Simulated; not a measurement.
# Cost against accuracy in the optics of SrBi2O6

How far do the settings move the optical read-outs of SrBi2O6?

Program: an electronic-structure code. Level of theory: DFT, PBE, plane-wave PAW, default files, scalar-relativistic, independent-particle optical response without local fields. Results are calculated unless marked as measured.

### 1. Set-up

Symmetry: P-31m, No. 162, trigonal system. The conventional cell has a = 5.541 Å, b = 5.541 Å, c = 5.340 Å, α = 90.00°, β = 90.00°, γ = 120.00°. Nearest to Bi lie 6 O at 2.12 Å. Nearest to Sr lie 6 O at 2.54 Å. Nearest to O lie 2 Bi at 2.12 Å and 1 Sr at 2.54 Å. Farther neighbours and most contacts between anions are not listed.

### 2. Spectrum

With the density converged, the vertical transitions are summed over the zone.

input.yaml

```yaml
crystal:
  lattice:
    - [5.5406, 0.0, 0.0]
    - [-2.7703, 4.7983003522, 0.0]
    - [0.0, 0.0, 5.34]
  atoms:
    - { symbol: Bi, position: [0.6666666667, 0.3333333333, 0.5] }
    - { symbol: Bi, position: [0.3333333333, 0.6666666667, 0.5] }
    - { symbol: Sr, position: [0.0, 0.0, 0.0] }
    - { symbol: O, position: [0.6278, 0.6278, 0.7236] }
    - { symbol: O, position: [0.3722, 0.0, 0.7236] }
    - { symbol: O, position: [0.0, 0.3722, 0.7236] }
    - { symbol: O, position: [0.3722, 0.3722, 0.2764] }
    - { symbol: O, position: [0.0, 0.6278, 0.2764] }
    - { symbol: O, position: [0.6278, 0.0, 0.2764] }
kpoints:
  mp_grid: { grid: [5, 5, 4] }
scf:
  occupations: { method: fixed }
hamiltonian:
  xc: pbe
  pseudopotentials: { kind: paw }
output:
  optics:
    e_range: [0, 14]
    de: 0.05
    sigma: 0.1
    nscf_kmesh: { grid: [6, 6, 4] }
    bands: { spectra_wanted_up_to: 14 }
```

Launch:

```
$ dft run input.yaml --threads 4 --pin off --max-ram 8192MiB --backend cpu --events-out ev --progress --plain --runs-dir out
```

Numbers of over 12 decimals in the logs are rounded to 6 here.

The log of the run:

```text
[...]
Crystal: 9 atoms, lattice volume = 141.966 Å³
Basis set: ecut = 420 eV, 2777 PW (Γ)
Bands: 47, of which v1, the nominal top of the filled ones, is band 38 counted from 1 (37 counted from 0)
[...]
Space group: P-31m (ITA 162), of the structure as read, at distance tolerance 5.2e-5 Å
k-points: 17 of 100
[...]
preconditioner: auto → Resta (q_TF=auto, 2.458 Å⁻¹)  ε∞=3.3  [insulator: Δε(μ)=1.464 eV  Ē_g=17.585 eV  n_scr=28 (ndim 8)  ℏωp=26.8 eV  f_vac=0.104  ε∞_Penn≈3.3]
[...]
SCF 1 converged in 10 iterations: F = -31739.227358 eV  dr2 = 8.94e-13
[...]
SCF converged after 10 iterations
Free energy (F): -31739.227358 eV
[...]
Fermi energy:    6.346917 eV
[...]
(head of the table of spectra)
# eps_inf(xx yy zz) = 5.117428 5.117428 4.831193
# eps_inf_bands = all
# eps_inf_summed_bands(xx yy zz) = 4.963059 4.963059 4.673002
# eps_inf_completed(xx yy zz) = 5.117428 5.117428 4.831193
# k_sum = mesh_cells
# eps2_relative_error = 0.0007
# eps_inf_relative_error = 0.0038
# f_sum_n_eff(xx yy zz) = 44.004963 44.004963 43.738537 of n_electrons = 76.000000
# f_sum_n_eff_momentum_only(xx yy zz) = 38.020389 38.020389 37.646814
# n_bands = 83
# n_bands_set_by = photon_energy
# valid_up_to_ev = 24.168830
# evaluated_top_ev = 57.750000
# all_electron_strengths = true
# band_completion = completed
# lanczos_steps = 8
# wanted_up_to_ev = 14.000000
# change_inside_cells = 0.0007 (estimated)
```

It took 88 s on 4 threads of Intel Xeon Platinum 8488C (Sapphire Rapids), shared host; peak memory 1.6 GiB.

Read-outs, printed or worked out from the files:

```
electronic dielectric constant ε∞, mean over x, y and z (by symmetry where fewer were run)                                                          : 5.022
absorption onset, first axis (α over 10⁴ cm⁻¹, or the direct gap if that lies higher)                                                               : 1.796 eV
main peak of Im epsilon, first axis                                                                                                                 : 7.302 eV
photocurrent from vertical transitions in a film 500 nm thick on a perfect mirror (two passes), AM1.5G, no front reflection, all carriers collected : 19.59 mA/cm²
least direct gap on the mesh                                                                                                                        : 1.691 eV
bands summed                                                                                                                                        : 83
spectra valid up to                                                                                                                                 : 24.17 eV
program's estimate of the k-sum error in Im epsilon                                                                                                 : 0.07 %
electrons in the f-sum                                                                                                                              : 44.00
```

The Im ε has structure finer than the step of the table below, so its rows give means over 0.5 eV, whole bins alone (the curve runs from 0 to 14 eV). Peaks (eV: height): E ∥ x or y 3.40: 3.65, 5.10: 3.78, 6.20: 4.43, 7.30: 8.48; E ∥ z 3.05: 3.86, 5.85: 2.33, 7.45: 10.0, 10.95: 3.42.

Im ε against photon energy; means over each step:

| photon energy (eV) | E ∥ x or y | E ∥ z |
| --- | --- | --- |
| 1.0 | 0 | 0 |
| 1.5 | 0.0317 | 0.0244 |
| 2.0 | 0.536 | 0.683 |
| 2.5 | 1.96 | 1.86 |
| 3.0 | 3.31 | 3.41 |
| 3.5 | 3.19 | 2.70 |
| 4.0 | 1.27 | 2.44 |
| 4.5 | 1.82 | 2.24 |
| 5.0 | 3.09 | 1.11 |
| 5.5 | 2.86 | 1.11 |
| 6.0 | 3.38 | 1.95 |
| 6.5 | 3.51 | 1.27 |
| 7.0 | 6.61 | 3.58 |
| 7.5 | 7.13 | 8.63 |
| 8.0 | 4.93 | 5.33 |
| 8.5 | 3.07 | 3.11 |
| 9.0 | 2.61 | 2.79 |
| 9.5 | 1.89 | 3.46 |
| 10.0 | 1.91 | 2.42 |
| 10.5 | 1.86 | 2.53 |
| 11.0 | 2.03 | 2.78 |
| 11.5 | 1.97 | 1.59 |
| 12.0 | 1.97 | 1.82 |
| 12.5 | 2.06 | 1.20 |
| 13.0 | 2.11 | 1.20 |
| 13.5 | 1.85 | 1.34 |

### 3. Functional LDA

Another local or semilocal functional on the same cell shows how much of the result is the choice of functional.

This step: DFT, LDA, plane-wave PAW, default files, scalar-relativistic, independent-particle optical response without local fields.

input.yaml, as its differences from that of step 2:

```diff
@@ -20,3 +20,3 @@
 hamiltonian:
-  xc: pbe
+  xc: lda
   pseudopotentials: { kind: paw }
```

The log of the run:

```text
[...]
Crystal: 9 atoms, lattice volume = 141.966 Å³
Basis set: ecut = 420 eV, 2777 PW (Γ)
Bands: 47, of which v1, the nominal top of the filled ones, is band 38 counted from 1 (37 counted from 0)
[...]
k-points: 17 of 100
[...]
SCF 1 converged in 10 iterations: F = -30944.868340 eV  dr2 = 5.63e-13
[...]
SCF converged after 10 iterations
Free energy (F): -30944.868340 eV
[...]
Fermi energy:    5.968055 eV
[...]
(head of the table of spectra)
# eps_inf(xx yy zz) = 5.324658 5.324658 5.017052
# eps_inf_bands = all
# eps_inf_summed_bands(xx yy zz) = 5.169524 5.169524 4.857915
# eps_inf_completed(xx yy zz) = 5.324658 5.324658 5.017052
# k_sum = mesh_cells
# eps2_relative_error = 0.0007
# eps_inf_relative_error = 0.0039
# f_sum_n_eff(xx yy zz) = 44.009940 44.009940 43.722773 of n_electrons = 76.000000
# f_sum_n_eff_momentum_only(xx yy zz) = 38.247994 38.247994 37.850342
# n_bands = 83
# n_bands_set_by = photon_energy
# valid_up_to_ev = 23.897849
# evaluated_top_ev = 57.300000
# all_electron_strengths = true
# band_completion = completed
# lanczos_steps = 8
# wanted_up_to_ev = 14.000000
# change_inside_cells = 0.0008 (estimated)
```

Run time: 81 s. Hardware: 4 threads; peak memory 1.6 GiB.

Read-outs, printed or worked out from the files:

- electronic dielectric constant ε∞, mean over x, y and z (by symmetry where fewer were run): 5.222
- absorption onset, first axis (α over 10⁴ cm⁻¹, or the direct gap if that lies higher): 1.674 eV
- main peak of Im epsilon, first axis: 7.160 eV
- photocurrent from vertical transitions in a film 500 nm thick on a perfect mirror (two passes), AM1.5G, no front reflection, all carriers collected: 23.05 mA/cm²
- least direct gap on the mesh: 1.566 eV
- spectra valid up to: 23.90 eV
- electrons in the f-sum: 44.01

The Im ε, E ∥ x or y has structure finer than the step of the table below, so its rows give means over 0.25 eV, whole bins alone (the curve runs from 0 to 14 eV). Peaks (eV: height): base run 3.400: 3.65, 5.100: 3.78, 6.200: 4.43, 7.300: 8.48; functional LDA 2.850: 3.74, 5.050: 3.82, 6.200: 4.53, 7.150: 9.85.

The runs together, line E ∥ x or y. Im ε, E ∥ x or y against photon energy; means over each step:

| photon energy (eV) | base run | functional LDA |
| --- | --- | --- |
| 1.25 | 0 | 1.2e-4 |
| 1.50 | 0.00684 | 0.0706 |
| 1.75 | 0.202 | 0.371 |
| 2.00 | 0.476 | 0.737 |
| 2.25 | 1.17 | 1.62 |
| 2.50 | 1.96 | 2.29 |
| 2.75 | 2.76 | 3.28 |
| 3.00 | 3.44 | 3.47 |
| 3.25 | 3.43 | 3.63 |
| 3.50 | 3.41 | 3.19 |
| 3.75 | 2.03 | 1.72 |
| 4.00 | 1.12 | 1.13 |
| 4.25 | 1.20 | 1.24 |
| 4.50 | 1.92 | 1.97 |
| 4.75 | 2.27 | 2.32 |
| 5.00 | 3.24 | 3.43 |
| 5.25 | 3.21 | 2.98 |
| 5.50 | 2.77 | 2.91 |
| 5.75 | 2.93 | 3.08 |
| 6.00 | 3.19 | 3.61 |
| 6.25 | 4.03 | 4.08 |
| 6.50 | 3.02 | 3.88 |
| 6.75 | 4.71 | 6.50 |
| 7.00 | 6.64 | 8.42 |
| 7.25 | 8.14 | 8.71 |
| 7.50 | 7.20 | 6.18 |
| 7.75 | 5.60 | 5.33 |
| 8.00 | 5.02 | 4.38 |
| 8.25 | 3.79 | 3.17 |
| 8.50 | 2.93 | 3.16 |
| 8.75 | 3.02 | 2.85 |
| 9.00 | 2.63 | 2.30 |
| 9.25 | 2.06 | 2.00 |
| 9.50 | 1.87 | 1.98 |
| 9.75 | 1.92 | 1.99 |
| 10.00 | 1.91 | 1.97 |
| 10.25 | 1.91 | 2.02 |
| 10.50 | 1.87 | 1.83 |
| 10.75 | 1.76 | 2.09 |
| 11.00 | 2.06 | 2.21 |
| 11.25 | 2.24 | 1.98 |
| 11.50 | 1.90 | 1.80 |
| 11.75 | 1.85 | 1.98 |
| 12.00 | 2.03 | 2.23 |
| 12.25 | 1.89 | 2.18 |
| 12.50 | 2.02 | 2.42 |
| 12.75 | 2.29 | 2.32 |
| 13.00 | 2.08 | 2.18 |
| 13.25 | 2.04 | 2.03 |
| 13.50 | 1.86 | 1.64 |
| 13.75 | 1.59 | 1.35 |

ε∞ goes from 5.02 to 5.22, the least direct gap goes from 1.69 to 1.57 eV, the onset goes from 1.80 to 1.67 eV and the main peak goes from 7.30 to 7.16 eV, at about the same cost.

### 4. Functional r2SCAN

Against step 2, at the same geometry, the functional and the cutoff change.

One rung up from the GGA: a meta-GGA.

This step: DFT, r2SCAN, plane-wave PAW, default files, scalar-relativistic, independent-particle optical response without local fields.

input.yaml, as its differences from that of step 3:

```diff
@@ -20,3 +20,3 @@
 hamiltonian:
-  xc: lda
+  xc: r2scan
   pseudopotentials: { kind: paw }
```

Total energies of two functionals don't compare. The cutoff isn't typed and follows the default for these files.

The log of the run:

```text
[...]
Crystal: 9 atoms, lattice volume = 141.966 Å³
Basis set: ecut = 500 eV, 3553 PW (Γ), exchange–correlation on 180×180×160 points (64 copies of the dense FFT grid, shifted against one another)
Bands: 47, of which v1, the nominal top of the filled ones, is band 38 counted from 1 (37 counted from 0)
[...]
k-points: 17 of 100
[...]
SCF 1 converged in 10 iterations: F = -31786.530265 eV  dr2 = 3.72e-13
[...]
SCF converged after 10 iterations
Free energy (F): -31786.530265 eV
[...]
Fermi energy:    5.891886 eV
[...]
(head of the table of spectra)
# eps_inf(xx yy zz) = 4.619104 4.619104 4.365225
# eps_inf_bands = all
# eps_inf_summed_bands(xx yy zz) = 4.463822 4.463822 4.206154
# eps_inf_completed(xx yy zz) = 4.619104 4.619104 4.365225
# k_sum = mesh_cells
# eps2_relative_error = 0.0009
# eps_inf_relative_error = 0.0038
# f_sum_n_eff(xx yy zz) = 44.992552 44.992552 44.658798 of n_electrons = 76.000000
# f_sum_n_eff_momentum_only(xx yy zz) = 35.926343 35.926343 35.527468
# n_bands = 82
# n_bands_set_by = photon_energy
# valid_up_to_ev = 24.844819
# evaluated_top_ev = 59.650000
# all_electron_strengths = true
# band_completion = completed
# lanczos_steps = 9
# wanted_up_to_ev = 14.000000
# change_inside_cells = 0.0007 (estimated)
```

The job ended after 97 s (4 threads; peak memory 2 GiB; 6.4 min of CPU time).

Read-outs, printed or worked out from the files:

- electronic dielectric constant ε∞, mean over x, y and z (by symmetry where fewer were run): 4.534
- absorption onset, first axis (α over 10⁴ cm⁻¹, or the direct gap if that lies higher): 2.163 eV
- main peak of Im epsilon, first axis: 8.034 eV
- photocurrent from vertical transitions in a film 500 nm thick on a perfect mirror (two passes), AM1.5G, no front reflection, all carriers collected: 11.37 mA/cm²
- least direct gap on the mesh: 2.041 eV
- bands summed: 82
- spectra valid up to: 24.84 eV
- program's estimate of the k-sum error in Im epsilon: 0.09 %
- electrons in the f-sum: 44.99

The Im ε, E ∥ x or y has structure finer than the step of the table below, so its rows give means over 0.25 eV, whole bins alone (the curve runs from 0 to 14 eV). Peaks (eV: height): base run 3.400: 3.65, 5.100: 3.78, 6.200: 4.43, 7.300: 8.48; functional r2SCAN 3.800: 3.49, 5.500: 3.45, 6.650: 4.08, 8.050: 6.62, 13.500: 2.34.

The runs together, line E ∥ x or y. Table of Im ε, E ∥ x or y by photon energy; means over each step:

| photon energy (eV) | base run | functional r2SCAN |
| --- | --- | --- |
| 1.25 | 0 | 0 |
| 1.50 | 0.00684 | 0 |
| 1.75 | 0.202 | 2.1e-4 |
| 2.00 | 0.476 | 0.0637 |
| 2.25 | 1.17 | 0.280 |
| 2.50 | 1.96 | 0.628 |
| 2.75 | 2.76 | 1.44 |
| 3.00 | 3.44 | 2.07 |
| 3.25 | 3.43 | 2.78 |
| 3.50 | 3.41 | 2.99 |
| 3.75 | 2.03 | 3.31 |
| 4.00 | 1.12 | 2.62 |
| 4.25 | 1.20 | 1.52 |
| 4.50 | 1.92 | 1.04 |
| 4.75 | 2.27 | 1.66 |
| 5.00 | 3.24 | 2.10 |
| 5.25 | 3.21 | 2.50 |
| 5.50 | 2.77 | 3.27 |
| 5.75 | 2.93 | 2.68 |
| 6.00 | 3.19 | 2.64 |
| 6.25 | 4.03 | 2.75 |
| 6.50 | 3.02 | 3.39 |
| 6.75 | 4.71 | 3.22 |
| 7.00 | 6.64 | 2.70 |
| 7.25 | 8.14 | 3.87 |
| 7.50 | 7.20 | 5.02 |
| 7.75 | 5.60 | 6.14 |
| 8.00 | 5.02 | 6.44 |
| 8.25 | 3.79 | 5.77 |
| 8.50 | 2.93 | 4.97 |
| 8.75 | 3.02 | 4.39 |
| 9.00 | 2.63 | 2.87 |
| 9.25 | 2.06 | 2.55 |
| 9.50 | 1.87 | 2.68 |
| 9.75 | 1.92 | 2.40 |
| 10.00 | 1.91 | 1.94 |
| 10.25 | 1.91 | 1.69 |
| 10.50 | 1.87 | 1.71 |
| 10.75 | 1.76 | 1.80 |
| 11.00 | 2.06 | 1.79 |
| 11.25 | 2.24 | 1.72 |
| 11.50 | 1.90 | 1.74 |
| 11.75 | 1.85 | 1.92 |
| 12.00 | 2.03 | 2.07 |
| 12.25 | 1.89 | 1.76 |
| 12.50 | 2.02 | 1.64 |
| 12.75 | 2.29 | 1.96 |
| 13.00 | 2.08 | 1.99 |
| 13.25 | 2.04 | 1.92 |
| 13.50 | 1.86 | 2.24 |
| 13.75 | 1.59 | 2.05 |

ε∞ goes from 5.02 to 4.53, the least direct gap goes from 1.69 to 2.04 eV, the onset goes from 1.80 to 2.16 eV and the main peak goes from 7.30 to 8.03 eV, at about the same cost.

### 5. Static response with local fields, r2SCAN

A static field by perturbation theory: the induced potential is included, and the Born charges come with it.

This step: DFT, r2SCAN, plane-wave PAW, default files, scalar-relativistic, static field response by perturbation theory with local fields.

input.yaml, as its differences from that of step 4:

```diff
@@ -22,8 +22,2 @@
   pseudopotentials: { kind: paw }
-output:
-  optics:
-    e_range: [0, 14]
-    de: 0.05
-    sigma: 0.1
-    nscf_kmesh: { grid: [6, 6, 4] }
-    bands: { spectra_wanted_up_to: 14 }
+dielectric: {}
```

The log of the run:

```text
[...]
Crystal: 9 atoms, lattice volume = 141.966 Å³
Basis set: ecut = 500 eV, 3553 PW (Γ), exchange–correlation on 180×180×160 points (64 copies of the dense FFT grid, shifted against one another)
Bands: 47, of which v1, the nominal top of the filled ones, is band 38 counted from 1 (37 counted from 0)
[...]
k-points: 33 of 100 (irreducible under 2 space group operations, time reversal used)
[...]
SCF 1 converged in 9 iterations: F = -31786.530265 eV  dr2 = 3.27e-11
[...]
DFPT response loops at Γ: preconditioner auto → Resta (q_TF=auto, 2.458 Å⁻¹)  ε∞=5.7 (no band partly filled); β = 1.00, the filter's whole step (`scf.mixing.beta` (0.50) is not read by the response loops at its default; to damp them type it under 1.00, their step now; it binds the ground state too); Broyden in place of MSR1
[...]
Bands: 39, of which v1, the nominal top of the filled ones, is band 38 counted from 1 (37 counted from 0)
k-points: 42 of 144 (irreducible under 4 space group operations)
[...]
SCF 1 converged in 5 iterations: F = -31786.198376 eV  dr2 = 1.72e-8
[...]
SCF converged after 9 iterations
Free energy (F): -31786.530265 eV
[...]
Fermi energy:    5.891888 eV
[...]
ε∞ (high-frequency dielectric tensor):
[...]
solved inside a basis spanned on kpoints, on 6×6×4 k-points, its susceptibility summed on 8×8×6: ε∞ is read to err by 1.9e-2, Z* by 3.5e-2 e (field_mesh: kpoints solves on kpoints); Z* is corrected for what the basis lacks
```

The job ended after 2 min (4 threads; peak memory 2.4 GiB; 7.7 min of CPU time).

Numbers from this step:

- electronic dielectric constant ε∞, mean over x, y and z (by symmetry where fewer were run): 4.109

ε∞ with local fields:

```
4.51 0.00 0.00
0.00 4.51 0.00
0.00 0.00 3.31
```

Diagonal elements. Born, by row:

| atom | Z*xx (e) | Z*yy (e) | Z*zz (e) |
| --- | --- | --- | --- |
| Bi1 | 5.262 | 5.262 | 2.557 |
| Bi2 | 5.262 | 5.262 | 2.557 |
| Sr3 | 2.521 | 2.521 | 3.212 |
| O4 | -2.428 | -1.92 | -1.387 |
| O5 | -1.667 | -2.682 | -1.387 |
| O6 | -2.428 | -1.92 | -1.387 |
| O7 | -2.428 | -1.92 | -1.387 |
| O8 | -2.428 | -1.92 | -1.387 |
| O9 | -1.667 | -2.682 | -1.387 |

The principal values of the ε∞ with local fields are 3.31, 4.51 and 4.51.

### 6. The ladder

Missteps, static runs and runs along another axis are left out of this table.

Times are for 4 threads of Intel Xeon Platinum 8488C (Sapphire Rapids), shared host. Results by setting:

| no. | run | electronic dielectric constant ε∞, mean over x, y and z (by symmetry where fewer were run) | least direct gap on the mesh (eV) | absorption onset, first axis (α over 10⁴ cm⁻¹, or the direct gap if that lies higher) (eV) | main peak of Im epsilon, first axis (eV) | time | memory (GiB) |
| --- | --- | --- | --- | --- | --- | --- | --- |
| 1 | spectrum | 5.022 | 1.691 | 1.796 | 7.302 | 88 s | 1.6 |
| 2 | functional LDA | 5.222 | 1.566 | 1.674 | 7.160 | 81 s | 1.6 |
| 3 | functional r2SCAN | 4.534 | 2.041 | 2.163 | 8.034 | 97 s | 2.0 |

### 7. Results

| Property | Result |
| --- | --- |
| electronic dielectric constant ε∞, mean over x, y and z (by symmetry where fewer were run) (independent particles) | 5.02 |
| absorption onset, first axis (α over 10⁴ cm⁻¹, or the direct gap if that lies higher) | 1.80 eV |
| main peak of Im epsilon, first axis | 7.30 eV |
| photocurrent from vertical transitions in a film 500 nm thick on a perfect mirror (two passes), AM1.5G, no front reflection, all carriers collected | 19.6 mA/cm² |
| electronic dielectric constant ε∞, mean over x, y and z (by symmetry where fewer were run) (static response with local fields, r2SCAN) | 4.11 |

**Reading.** ε∞ moves most in “functional r2SCAN” (-10 %) and “functional LDA” (+4 %). The absorption coefficient passes 10⁴ cm⁻¹ at 1.80 eV, inside the visible range. Across the runs of step 6 the electronic dielectric constant ε∞, mean over x, y and z (by symmetry where fewer were run) runs from 4.53 (functional r2SCAN) to 5.22 (functional LDA). In the base spectrum excitons and phonon-assisted transitions are missing, and so are local fields; PBE gaps are as a rule too small, which pulls the onset down and ε∞ up, while the missing spin-orbit coupling works the other way with such heavy atoms. In the base run ε includes the program's bounded estimate of what the bands above those summed add. Spin-orbit coupling is left out although heavy atoms are present.

[Logs are printed without paths, hosts, clocks, repeated set-up lines and the standing remarks that a program may print on its own settings, such as how far it seeks lower states.]

[Hosts, paths, dates, database ids (printed as entryN), source tags and the programs' standing remarks are cut or masked in the printed files.]
